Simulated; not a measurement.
# The substitutional impurity As_F in MgF2 (P4_2/mnm) at charge 0, part 2 of 2

Aim: the structure, spin and electronic states of As_F in MgF2 (P4_2/mnm) with charge 0. The model is a cell of 72 host atoms with 1 F taken out and 1 As put in.

Plane-wave PAW DFT, PBEsol; relaxation and single points of a defect supercell.

So far. Step 2 (Relaxing the atoms, PBEsol): Among the atoms that came to bonding distance: F66–As28 2.21 Å (from 3.35).

## 3. Single point

Level of this step: plane-wave PAW DFT, PBEsol; single point of a neutral defect supercell on the structure relaxed with PBEsol; PAW set soft_1.

Defect states can disperse in a cell of this size, so the energy is taken again at a 2×2×2 shifted mesh, on the relaxed structure. This run also reports how far each state near the gap is spread.

The sampling is now a 2×2×2 shifted mesh.

q0.point/input.yaml reads:

```yaml
crystal:
  checkpoint: "../q0.relax.run"
  host: checkpoint
basis:
  ecutwfc: 420
  xc_grid: 2
hamiltonian:
  xc: pbesol
  pseudopotentials: { kind: paw, paw: { folder: soft_1 }, xc_functional: pbe }
kpoints:
  mp_grid: { grid: [2, 2, 2], shift: [0.5, 0.5, 0.5] }
scf:
  occupations: { method: fermi_dirac, width: 0.01 }
  max_iter: 80
output:
  forces: true
  eigenvalues: true
  charged_corrections:
    epsilon: [2.03, 2.03, 2.06]
    static_epsilon: [5.73, 5.73, 4.84]
    defect_position: [0.401731, 0.598269, 0.5]
  eigenstates: { localisation: true }
  populations: true
  band_densities: [{ bands: [v1, v1] }, { bands: [c1, c1] }]
  write_density: true
  write_potential: true
  volumetric_format: npy
checkpoint:
  read: "../q0.relax.run"
  write: "../q0.point.run"
  compress: false
  write_wavefunctions: false
  write_every: 100000
```

Command:

```
$ dft run input.yaml --threads 4 --pin off --max-ram 15073MiB --backend cpu --events-out ev --progress --plain --runs-dir out
```

Numbers of over 12 decimals in the logs are rounded to 6 here.

The log of the run:

```text
[...]
crystal.checkpoint: the structure is that of <dir>, a `relax` run, at its step 14: its result, under pbesol at a charge of 0 e; 72 atoms read, 0 with a starting moment; crystal.structure_sha256 for this input is
[...]
Crystal: 72 atoms, lattice volume = 791.292 Å³
Basis set: ecut = 420 eV, 15483 PW (Γ), exchange–correlation on 128×128×128 points (8 copies of the dense FFT grid, shifted against one another)
Bands: 364, of which v1, the nominal top of the filled ones, is band 292 counted from 1 (291 counted from 0)
Symmetry: 1 space group operations
[...]
k-points: 4 of 8 (time reversal used)
[...]
Stability of the state it starts from, as read at its close in the unpolarized treatment: not read negative (Ritz values of 1 − χ₀K, real part plus size of imaginary part, from 0.94 to 1.2, by its mixing steps under no symmetry)
[...]
iter 1 solved again at ethr=5.64e-8 eV; its pass at ethr=3.10e-3 eV (dr2=3.29e-4 eV) is discarded
[...]
SCF iter   4: F=-88435.492771 eV  HF=-88435.492771 eV  |F-HF|=9.91e-9  |Δ(HF+E_count)|=   6.57e-8  Δρ=3.36e-6  dr2=6.29e-8  ethr=1.71e-11  ⟨swp⟩=8.0  Hψ=8135  notcnv=0
SCF 1 converged in 4 iterations: F = -88435.492771 eV  dr2 = 6.29e-8
[...]
SCF converged after 4 iterations
Free energy (F): -88435.492771 eV
[...]
Internal energy: -88435.492771 eV  (E = F + TS)
E sigma→0 (E₀):  -88435.492771 eV
Fermi energy:    7.060851 eV
[...]
--- Forces (eV/Å), atoms counted from 1 ---
  atom   1  Mg     0.00021723    -0.00184750    -0.00388956
  atom   2  Mg     0.00009386     0.00130331    -0.00019574
  [... 6 atoms left out ...]
  atom   9  F     -0.00050826     0.00358559     0.00254571
  [... 5 atoms left out ...]
  atom  15  F     -0.00019428     0.00168702    -0.00185488
  [... 9 atoms left out ...]
  atom  25  Mg    -0.00416406     0.00241278     0.00086001
  [... 2 atoms left out ...]
  atom  28  As    -0.00184631    -0.00281230    -0.00344370
  atom  29  F      0.00091728    -0.00275499     0.00408906
  [... 5 atoms left out ...]
  atom  35  F     -0.00087429    -0.00183142    -0.00262089
  [... 12 atoms left out ...]
  atom  48  F     -0.00062737     0.00112371     0.00002000
  [... 13 atoms left out ...]
  atom  62  Mg    -0.00090660    -0.00161633    -0.00256999
  [... 3 atoms left out ...]
  atom  66  F     -0.00304523    -0.00267565     0.00388113
  [... 1 atom left out ...]
  atom  68  Mg    -0.00459854    -0.00375411     0.00300427
  [... 4 atoms left out ...]
  max |Σ_I F_I| component: 3.77e-5 eV/Å
--- Band table (eV) ---
[...]
[... further k-points left out ...]
--- Löwdin populations: 72 sites ---
  site symbol       q [e]
     0     Mg      8.3451
     1     Mg      8.3440
  [... 6 atoms left out ...]
     8      F      7.7709
  [... 5 atoms left out ...]
    14      F      7.7707
  [... 9 atoms left out ...]
    24     Mg      8.3992
  [... 2 atoms left out ...]
    27     As     15.7587
    28      F      7.7710
  [... 5 atoms left out ...]
    34      F      7.7708
  [... 12 atoms left out ...]
    47      F      7.7767
  [... 13 atoms left out ...]
    61     Mg      8.4024
  [... 3 atoms left out ...]
    65      F      7.6308
  [... 1 atom left out ...]
    67     Mg      8.4021
  [... 4 atoms left out ...]
  spilling = 0.004288 (of n_electrons = 584.000000)
--- Band densities, each state counted as filled ---
  window                                       electrons  max residual (eV)  cut levels
  bands: [v1, v1]                               2.000000             1.9e-9           0
  bands: [c1, c1]                               2.000000             1.9e-4           0
```

Wall time 1.7 min (4 threads of Arm Neoverse V1, shared host); peak memory 4.9 GiB; 6.7 min of CPU time.

Under PBEsol at a 2×2×2 shifted mesh the largest force component on this structure is 0.01 eV/Å.

From eigenstates.tsv, first k-point; energies on the run's zero. The participation number counts the atoms that a state is spread over, of 72; bands count from 0.

| spin | band | energy (eV) | occupation | participation | largest share on | share |
| --- | --- | --- | --- | --- | --- | --- |
| both | 286 | 2.197 | 2.00 | 26.3 | F58 | 0.09 |
| both | 287 | 2.228 | 2.00 | 9.2 | F27 | 0.19 |
| both | 288 | 2.280 | 2.00 | 21.3 | F36 | 0.09 |
| both | 289 | 2.410 | 2.00 | 19.1 | F23 | 0.12 |
| both | 290 | 6.157 | 2.00 | 3.2 | As28 | 0.53 |
| both | 291 | 6.672 | 2.00 | 2.7 | As28 | 0.60 |
| both | 292 | 7.447 | 0.00 | 2.8 | As28 | 0.58 |
| both | 293 | 10.078 | 0.00 | 68.5 | F53 | 0.02 |
| both | 294 | 11.223 | 0.00 | 52.4 | F47 | 0.04 |
| both | 295 | 11.316 | 0.00 | 56.6 | F63 | 0.03 |
| both | 296 | 11.380 | 0.00 | 58.7 | F72 | 0.04 |

Under PBEsol at the first k-point of a 2×2×2 shifted mesh, the highest filled state is spread over 3 of 72 atoms, and the lowest empty one, 0.78 eV above it, is spread over 3 of 72 atoms.

Löwdin populations of the atoms near the centre, and their excess over far atoms of the same element, which can also hold differences between inequivalent host sites (the log counts sites from 0):

| atom | distance from the centre (Å) | electrons | excess |
| --- | --- | --- | --- |
| As28 | 0.60 | 15.759 | - |
| Mg68 | 2.24 | 8.402 | 0.057 |
| Mg62 | 2.25 | 8.402 | 0.058 |
| Mg25 | 2.46 | 8.399 | 0.055 |
| F48 | 2.71 | 7.777 | 0.001 |
| F66 | 2.80 | 7.631 | -0.145 |
| F15 | 2.80 | 7.771 | -0.005 |
| F9 | 2.81 | 7.771 | -0.005 |

Smooth density of the highest filled band in the ab plane at fractional z = 0.500, through the centre, with atoms of Mg and F and As within 0.45 Å of it.

Ten even steps from '_' (-0.02 × 1e-2 Å⁻³) to '@' (3.64 × 1e-2 Å⁻³), each cell a mean:
```
____________________________________________________
____________________________________________________
______________________________..____________________
____________________________--==____________________
____________________________________________________
____________________________________________________
____________________--**::__________________________
__________________::@@..%%..________________________
__________________::@@==%%..________________________
____________________--++::__________________________
____________________________________________________
____________________________________________________
____________________________________________________
____________________________________________________
____________________________________________________
____________________________________________________
____________________________________________________
____________________________________________________
____________________________________________________
____________________________________________________
____________________________________________________
____________________________________________________
____________________________________________________
____________________________________________________
```
Columns run along a (9.3 Å), rows up along b (9.3 Å). Atoms in or near the plane, at fractional coordinates: Mg at (0.25, 0.25), F at (0.41, 0.10), F at (0.10, 0.40), Mg at (0.21, 0.78), As at (0.43, 0.66), F at (0.07, 0.91), Mg at (0.75, 0.25), F at (0.90, 0.11), F at (0.60, 0.38), Mg at (0.76, 0.74), F at (0.91, 0.60), F at (0.57, 0.85).

Smooth density of the lowest empty band in the ab plane at fractional z = 0.500, through the centre, with atoms of Mg and F and As within 0.45 Å of it.

Ten even steps from '0' (-0.59 × 1e-1 Å⁻³) to '9' (7.46 × 1e-1 Å⁻³), each cell a mean:
```
00000000000000000000000000
00000000000000111000000000
00000000000000131000000000
00000000000003930000000000
00000000011111420000000000
00000000012331100000000000
00000000001354210000000000
00000011111024311000000000
00000011231012210000000000
00000011344210100000000000
00000011234210000000000000
00000001122210000000000000
00000000111110000000000000
00000000000000000000000000
00000000000000010000000000
00000000000000000000000000
00000000000000000000000000
00000000000000000000000000
00000000000000000000000000
00000000000000000000000000
00000000000000000000000000
00000000000000000000000000
00000000000000000000000000
00000000000000000000000000
```
Columns run along a (9.3 Å), rows up along b (9.3 Å). Atoms in or near the plane, at fractional coordinates: Mg at (0.25, 0.25), F at (0.41, 0.10), F at (0.10, 0.40), Mg at (0.21, 0.78), As at (0.43, 0.66), F at (0.07, 0.91), Mg at (0.75, 0.25), F at (0.90, 0.11), F at (0.60, 0.38), Mg at (0.76, 0.74), F at (0.91, 0.60), F at (0.57, 0.85).

Electrostatic potential energy in the ab plane at fractional z = 0.500, through the centre, with atoms of Mg and F and As within 0.45 Å of it. With pseudopotentials it is smooth inside the atoms' cores, unlike the true potential.

Ten even steps from '0' (-58 eV) to '9' (11 eV), each cell a mean:
```
85589999999999999999999999
52259999999999779999999999
63358889999996336999999999
97776347999995225988889999
99971005899997447863368999
99971005888778889730038999
99985347877877899730038999
99998888879997899863368889
99999999879997899988886336
99999999877877999999995225
99999999987789999999997447
99999999999999999999999989
98679999999999989999999999
95336999999999644899999999
95226999999999422699999999
98558877899999634788889999
99998512689999988852378999
99997100389999999710048999
99998300489999999720058999
99998755787899999864578679
99999988963369999998885237
99999999952259999999994236
99999999984479999999998568
99999999999999999999999999
```
Columns run along a (9.3 Å; values clipped at the 3rd and 97th percentile), rows up along b (9.3 Å). Atoms in or near the plane, at fractional coordinates: Mg at (0.25, 0.25), F at (0.41, 0.10), F at (0.10, 0.40), Mg at (0.21, 0.78), As at (0.43, 0.66), F at (0.07, 0.91), Mg at (0.75, 0.25), F at (0.90, 0.11), F at (0.60, 0.38), Mg at (0.76, 0.74), F at (0.91, 0.60), F at (0.57, 0.85).

From the caveats of place-levels on the PBEsol run of this state at a 2×2×2 shifted mesh, each cut to its opening words:

- charge 0: its displacements don't fall off away from the defect: farther atoms stand 0.081 Å off the host's places

## 4. Summary of results

```json
{
  "charge": "0",
  "total moment": "none, the run has no spin polarisation",
  "energy over the lowest state of this charge, uncorrected": "0.37 eV",
  "energy gained in the first finished relaxation of this state as set up": "5.48 eV, from the randomly displaced start",
  "largest displacement from the ideal sites": "0.60 Å",
  "neighbours of As28": "F 2.21, Mg 2.34, Mg 2.45, Mg 2.45, F 2.88, F 2.89, F 2.89, F 2.89 Å",
  "move of As28 off its site": "0.60 Å",
  "highest filled state at the first k-point": "spread over 3 of 72 atoms",
  "lowest empty state at the first k-point": "0.78 eV above it, spread over 3 of 72 atoms"
}
```

What this shows: At charge 0 the cell relaxes by 5.48 eV from its start (a figure that depends in part on that start) in its first finished relaxation; after the last one (PBEsol) atoms stand up to 0.60 Å from the ideal sites; at the first k-point the highest filled state is spread over 3 of 72 atoms and the lowest empty one lies 0.78 eV above it. place-levels (PBEsol) holds charge 0 at 2 μB (lowest) and 0 μB (0.37 eV over the lowest), and puts (+1/0) at 3.44 eV and (0/−1) at 5.11 eV above the valence top, with a gap of 6.89 eV. Another run of this charge, with another spin or start, lies 0.37 eV lower under PBEsol at a 2×2×2 shifted mesh, so this is not the ground state. The energy fell by 5.478 eV from the randomly displaced start; against the sites as typed, As28 ends farthest off, by 0.60 Å, once the mean shift is taken out. Keep in mind: PBEsol makes the gap too small and tends to spread out bound carriers.

[Logs are printed without paths, hosts, clocks, repeated set-up lines and the standing remarks that a program may print on its own settings, such as how far it seeks lower states.]

[Hosts, paths, dates, database ids (printed as entryN), source tags and the programs' standing remarks are cut or masked in the printed files.]

[A defect's name tells the site on which it was built; relaxed atoms can leave that site.]

[For some hosts the program warned that the k-mesh of the response run may be too coarse for force constants and the static dielectric constant; such warnings are not shown here.]
